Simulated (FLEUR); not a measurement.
Consider CeAgSb2, space group P4/nmm.

It takes space group P4/nmm (No. 129, tetragonal). Conventional cell: a = 4.364 Å, b = 4.364 Å, c = 10.722 Å, α = 90.00°, β = 90.00°, γ = 90.00°. Nearest to Ce lie 8 Sb at 3.23 to 3.36 Å and 4 Ag at 3.56 Å. Ag has 4 Sb at 2.87 Å and 4 Ag at 3.09 Å and 4 Ce at 3.56 Å nearest. Nearest to Sb lie 4 Sb at 3.09 Å and 4 Ce at 3.36 Å. Sb has 4 Ag at 2.87 Å and 4 Ce at 3.23 Å nearest. Farther neighbours are not listed.

```
Ce Ag Sb
1.0
     4.36410    0.00000    0.00000
     0.00000    4.36410    0.00000
     0.00000    0.00000   10.72200
Ce Ag Sb
2 2 4
Cartesian
  2.1820 0.0000 2.5505
  0.0000 2.1820 8.1715
  0.0000 0.0000 5.3610
  2.1820 2.1820 5.3610
  0.0000 0.0000 0.0000
  2.1820 2.1820 0.0000
  2.1820 0.0000 7.2227
  0.0000 2.1820 3.4993
```

Level of theory: PBE with U = 6 eV on Ce f; all-electron FLAPW, Dirac cores, scalar-relativistic bands with spin-orbit coupling, in FLEUR MaX-R8.1. Settings: kmax 3.6 1/bohr, gmax 10.8 1/bohr, muffin tin radii Ce: 2.8, Ag: 2.64, Sb: 2.64 bohr, lmax Ce: [10, 8], Ag: [10, 8], Sb: [10, 8], hist occupations, smearing width 0.1 eV, mixer Anderson, mixing 0.05, max iterations 120, stop 0.0001 me/bohr³, collinear spin, spin orbit on, 8×8×4 k-mesh, double counting FLL, axis [001], axis cartesian (0, 0, 1), seeded occupations f states of whole m, Hund's three rules, starting moments 1 -1 0 0 0 0 0 0 μB. Known weakness: open f shell state may not be lowest. The f shell was seeded by Hund's rules, so the run need not end in the lowest state; crystal-field states that mix several m can carry less. This is the lowest of 2 finished starts, no proof of the ground state. Open f shells have many stationary orbital fillings, so the state need not be the lowest, and spin-only moments miss the orbital part.

**Question.** Predict the orbital moment in the sphere, along the spin axis.

Opposed moments of equal size cancel, so the cell has no net moment. Symmetry leaves 4 kinds of site among the 8 atoms, and equivalent atoms carry values of equal size. Of the orbital moment in the sphere, along the spin axis by atom, the largest in size is -2.89 μB, on Ce1.

Orbital moment in the sphere, along the spin axis by atom:

```
atom  orbital moment in the sphere, along the spin axis (μB)
 Ce1                                                   -2.89
 Ce2                                                    2.89
 Ag3                                                    0.00
 Ag4                                                    0.00
 Sb5                                                    0.00
 Sb6                                                    0.00
 Sb7                                                    0.00
 Sb8                                                    0.00
```

Wall times in the study that this comes from, which may hold more runs than are used here (FLEUR, SCF, CeAgSb2, 8 atoms, k-mesh 8×8×4), all on 4 MPI ranks of Arm Neoverse V1, shared host:

| level | runs | wall time |
| --- | --- | --- |
| PBE+U, LAPW, spin-polarised | 2 | 7 to 18 min each |
| PBE+U, LAPW, spin-orbit | 1 | 83 min |

[Logs and program files are shortened in this print: banners, set-up blocks, solver, clock and traceback lines can be left out without a mark of their own.]

[Logs are printed without paths, hosts, clocks, repeated set-up lines and the standing remarks that a program may print on its own settings, such as how far it seeks lower states.]

[Hosts, paths, dates, database ids (printed as entryN), source tags and the programs' standing remarks are cut or masked in the printed files.]

[Where a cell is said to come from a database of computed structures, the database is the Materials Project.]
